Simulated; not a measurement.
# Monolayer GaS, strain -4 %: surface electronic structure, part 2 of 2

Wanted: the bands by layer, the work function or ionisation potential, and valence spectra of monolayer GaS, strain -4 %.

DFT, PBEsol, plane-wave PAW, scalar-relativistic; PAW set soft_1.

So far, gap on the k-mesh (eV): step 2 (the crystal that the slab is cut from) 1.46.

## (4) Bands by layer (continued)

The intensity has structure finer than the step of the table below, so its rows give means over 1 eV, whole bins alone (the curve runs from -16.1 to 1.42 eV). Peaks (eV: height): S K-beta -1.8: 99.9; S K-beta, E along x -1.6: 88.7; S K-beta, E along y -1.6: 88.7; S K-beta, E along z -1.9: 130, -0.2: 88.6; S L2,3 -11.5: 99.8, -5.9: 22.9.

Shapes are the site's partial DOS without matrix elements, which overweights lines from ligand s bands. The intensity by emission energy less the core level's binding energy, zero at the valence-band maximum; means over each step; 7 of 10 lines; values in % of the unpolarised maximum:

```csv
emission energy less the core level's binding energy (eV),S K-beta,"S K-beta, E along x","S K-beta, E along y","S K-beta, E along z","S L2,3",Ga K-beta valence,"Ga K-beta valence, E along x"
-15,0.944,0.852,0.852,1.13,15.8,14.1,14.7
-14,1.69,1.59,1.59,1.88,36.3,22.3,23.2
-13,1.79,1.88,1.88,1.61,47.1,31.5,33.2
-12,1.82,2.01,2.01,1.43,81.0,38.7,43.4
-11,1.58,1.75,1.75,1.26,72.5,33.9,39.4
-10,1.53,1.70,1.70,1.18,17.8,22.1,24.5
-9,2.09,2.40,2.40,1.47,6.55,16.5,16.2
-8,3.86,4.67,4.67,2.23,3.97,17.9,14.8
-7,11.3,14.5,14.5,4.83,5.51,27.4,19.2
-6,24.4,30.8,30.8,11.7,18.3,42.0,26.7
-5,22.0,27.0,27.0,11.9,9.60,47.3,35.7
-4,33.1,33.7,33.7,32.0,9.98,65.3,59.3
-3,59.7,54.8,54.8,69.5,10.4,90.7,87.0
-2,91.9,78.5,78.5,119,8.84,99.2,95.8
-1,76.3,76.5,76.5,76.0,4.54,92.5,73.6
0,44.0,31.6,31.6,68.9,1.90,61.1,38.5
```

Sums over each group's atoms; left-over states aren't shared out by site. Site centres, by row:

```csv
group,element,shell,occupied states,centre of occupied part (eV),centre up to the window's top (eV)
layer 1,S,3s,1.608,-10.83,-8.746
layer 1,S,3p,4.439,-2.608,-1.194
layer 2,Ga,4s,1.078,-6.252,-2.032
layer 2,Ga,4p,1.812,-4.952,0.5057
layer 2,Ga,3d,9.99,-13.7,-13.69
layer 3,Ga,4s,1.078,-6.252,-2.032
layer 3,Ga,4p,1.812,-4.952,0.5057
layer 3,Ga,3d,9.99,-13.7,-13.69
other layers,S,3s,1.608,-10.83,-8.746
other layers,S,3p,4.439,-2.608,-1.194
```

Shapes are the site's partial DOS without matrix elements, which overweights lines from ligand s bands. Emission peaks, by row:

```csv
line,energy (eV),height (%)
S K-beta,-5.757,26.76
S K-beta,-1.757,100
"S K-beta, E along x",-5.757,33.55
"S K-beta, E along x",-1.557,88.71
"S K-beta, E along y",-5.757,33.55
"S K-beta, E along y",-1.557,88.71
"S K-beta, E along z",-5.807,13.26
"S K-beta, E along z",-1.907,130.1
"S K-beta, E along z",-0.1574,89.07
"S L2,3",-13.96,38.68
"S L2,3",-11.46,100
"S L2,3",-5.857,22.96
"S L2,3",-3.407,16.11
"S L2,3",-1.957,9.737
Ga K-beta valence,-11.81,39.73
Ga K-beta valence,-1.757,100
"Ga K-beta valence, E along x",-11.66,45.31
"Ga K-beta valence, E along x",-2.107,97.61
"Ga K-beta valence, E along y",-11.66,45.31
"Ga K-beta valence, E along y",-2.107,97.61
"Ga K-beta valence, E along z",-12.36,30.48
"Ga K-beta valence, E along z",-5.707,77.61
"Ga K-beta valence, E along z",-0.8074,135.3
Ga L3-N1,-12.41,21.58
Ga L3-N1,-6.007,100
Ga L3-N1,-3.557,36.25
Ga L3-N1,-0.9074,25.68
```

Recipe: projected DOS times atomic cross section and asymmetry factor (linear light, 54.7° from the polarisation), occupied states only, Fermi edge at 300 K, a Lorentzian width of 0.1 eV growing by 0.08 eV per eV of binding energy, and a resolution of 0.1 eV. Each atom is damped by exp[−depth/(λ cos θ)], θ = 0° from the normal, λ from the universal curve. Curves are cut 10 eV under the photon energy, above any shell that the free atom's threshold puts out of reach, or at the lower edge of the window: 10.2 eV at 21.2 eV, 16.1 eV at 40.8 eV, 16.1 eV at 250 eV, 16.1 eV at 1486.7 eV and 16.1 eV at 5414.7 eV. Matrix elements of the solid and inelastic losses aren't modelled, nor non-dipole terms, which matter above 3 keV.

Share of each shell in the spectrum's area (%), by photon energy:

```csv
shell,21.2 eV,40.8 eV,250 eV,1486.7 eV,5414.7 eV
S 3s,0.0,7.3,1.9,8.6,27.5
S 3p,90.7,13.1,4.6,6.2,6.2
Ga 4s,0.1,1.4,0.5,3.4,17.4
Ga 4p,9.1,1.2,0.3,2.1,4.8
Ga 3d,0.0,76.9,92.7,79.6,44.1
```

Cross sections used, in Mb an electron:

```csv
shell,21.2 eV,40.8 eV,250 eV,1486.7 eV,5414.7 eV
S 3s,-,0.21,0.029,9.8e-4,4.3e-5
S 3p,1.1,0.14,0.026,2.5e-4,3.5e-6
Ga 4s,0.0091,0.067,0.011,5.8e-4,4.1e-5
Ga 4p,0.35,0.035,0.0048,2.1e-4,6.6e-6
Ga 3d,-,0.40,0.25,0.0015,1.1e-5
```

Regions along c: top from 11.0 to 16.2 Å, middle from 8.6 to 11.0 Å. The top region's edge passes close to a layer, so the weights are only a guide.

States with weight above 0.08 nearest the zero at K of the zone, within the window kept, -6.6 to 5.8 eV (levels that the program groups as degenerate share a row):

```csv
E (eV),"weight, total","weight, top","weight, middle"
-5.65,1.00,0.46,0.09
-4.17,1.00,0.42,0.17
-3.75,1.00,0.46,0.09
-2.11,1.00,0.39,0.24
-1.47,1.00,0.45,0.12
-1.25,1.00,0.20,0.59
2.64,1.00,0.22,0.57
4.25,1.00,0.34,0.33
5.05,1.00,0.20,0.60
5.67,1.00,0.36,0.30
```

States with weight above 0.08 nearest the zero at Γ of the zone, within the window kept, -6.6 to 5.8 eV (levels that the program groups as degenerate share a row):

```csv
E (eV),"weight, total","weight, top","weight, middle"
-6.24,1.00,0.20,0.60
-3.47,1.00,0.41,0.19
-0.21,2.00,0.95,0.11
-0.18,1.00,0.36,0.28
-0.12,2.00,0.97,0.08
3.52,1.00,0.41,0.18
4.62,1.00,0.45,0.10
```

States with weight above 0.08 nearest the zero at M of the zone, within the window kept, -6.6 to 5.8 eV (levels that the program groups as degenerate share a row):

```csv
E (eV),"weight, total","weight, top","weight, middle"
-6.02,1.00,0.46,0.09
-3.06,1.00,0.30,0.40
-1.79,1.00,0.44,0.14
-1.71,1.00,0.45,0.10
-1.49,1.00,0.47,0.06
-1.19,1.00,0.26,0.48
2.76,1.00,0.29,0.42
3.19,1.00,0.40,0.22
4.68,1.00,0.39,0.24
4.98,1.00,0.38,0.24
```

The largest force component on a free atom is 0.055 eV/Å, a little over the usual target of 0.03 eV/Å.

## (5) Results

```
ionisation potential          : 6.47 eV
electron affinity (Kohn–Sham) : 3.83 eV
```

**Reading.** The valence top of monolayer GaS, strain -4 % lies 6.47 eV below the vacuum and the lowest empty level 3.83 eV. The gap on the path is indirect, from a point between K and Γ to K. The scalar-relativistic gap is 1.18 eV wider than in the crystal as given, the usual direction, since the bands that disperse along the stacking narrow in few sheets; relaxation of the sheet may add to it. At 21.2 eV the valence spectrum has its highest listed peaks within 9.75 eV at 0.1 eV (S 3p), 1.1 eV (S 3p), 1.7 eV (S 3p), 3.4 eV (S 3p) and 5.8 eV (S 3p). The shell named is the one with most of the intensity, cross sections included, not always the one with most states there. In the main run, from 1486.7 eV towards hard X-rays the S 3s share grows by 19 points, as its cross section falls more slowly with photon energy than those of the shells it gains on. The strain counts from the parent's lattice, not from this functional's own. Semilocal functionals put filled localised shells such as Ga 3d too near the top of the filled states. The affinity uses the Kohn–Sham gap, which is too small, so the true affinity is lower and the true ionisation potential usually higher.

What the underlying runs cost (GaS, cutoff 420 eV), all on 4 threads of Intel Xeon at 2.50GHz (Skylake/Cascade Lake), shared host:

| run | level | atoms | k-mesh | dense mesh | wall time |
| --- | --- | --- | --- | --- | --- |
| SCF and DOS | PBEsol | 8 | 12×12×2 | 12×12×4 | 21 s |
| relaxation of atoms | PBEsol+D3(BJ) | 4 | 6×6×1 | – | 7.3 s |
| SCF, states at listed k-points and DOS | PBEsol | 4 | 12×12×1 | – | 15 s |

[Logs are printed without paths, hosts, clocks, repeated set-up lines and the standing remarks that a program may print on its own settings, such as how far it seeks lower states.]

[Hosts, paths, dates, database ids (printed as entryN), source tags and the programs' standing remarks are cut or masked in the printed files.]

[Maps of the electrostatic potential energy from the program leave out the sawtooth potential of an applied field or a dipole correction, so their vacuum need not be flat; work functions include it.]
